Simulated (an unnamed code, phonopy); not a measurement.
Entries from a set of simulations; values are calculated unless marked as measured.

```
! title: How Au (Gold, Fm-3m) expands on warming
! method: DFT PBEsol, scalar-relativistic, plane waves, PAW
! program: the unnamed code and phonopy 4.10.0
! settings of one run: cutoff 487.2 eV, 20×20×20 k-mesh, Methfessel-Paxton occupations, smearing width 0.2 eV, highest temperature 1200 K, menu sort converge, 4×4×4 q-mesh
! cost: 8 runs, 76 min in all on 4 threads of Arm Neoverse V2, shared host (the runs of this entry)
! notes: The database entry behind the starting cell differs from later determinations by our own check (0.1 to 0.3 % short, probably kX units). The program’s warnings: thermal expansion settings. Between 298.15 and 1200 K the bulk modulus falls by 91 % and the Grüneisen parameter grows; in this range the quasi-harmonic approximation, which lacks anharmonicity at fixed volume, tends to overshoot. C_P at room temperature is 104 % of the classical 3R an atom; C_V is 99 %, and the rest is expansion work. In this metal the study includes the electrons’ free energy, which adds a term that grows with temperature, so the heat capacities need not level off at 3R.
! settings of these figures: PBEsol, 487.2 eV, k 20×20×20, q 4×4×4
! volume expansion coefficient at 298 K: 51.33 1e-6/K
! C_P at 298 K: 26.02 J/mol-atom/K
! entropy at 298 K: 49.62 J/mol-atom/K
! isothermal bulk modulus at 298 K: 154.9 GPa
! Grüneisen parameter at 298 K: 3.342
! volume at 298 K: 17.27 Å³/atom
! principal linear expansion coefficients at 298 K: 17.11, 17.11, 17.11 1e-6/K
CELL_PARAMETERS angstrom
0.00000 2.04173 2.04173
2.04173 0.00000 2.04173
2.04173 2.04173 0.00000
ATOMIC_POSITIONS crystal
Au 0.00000 0.00000 0.00000
```

[Logs are printed without paths, hosts, clocks, repeated set-up lines and the standing remarks that a program may print on its own settings, such as how far it seeks lower states.]

[Hosts, paths, dates, database ids (printed as entryN), source tags and the programs' standing remarks are cut or masked in the printed files.]

[A step with changed settings may run another functional than the one named; its input shows which.]
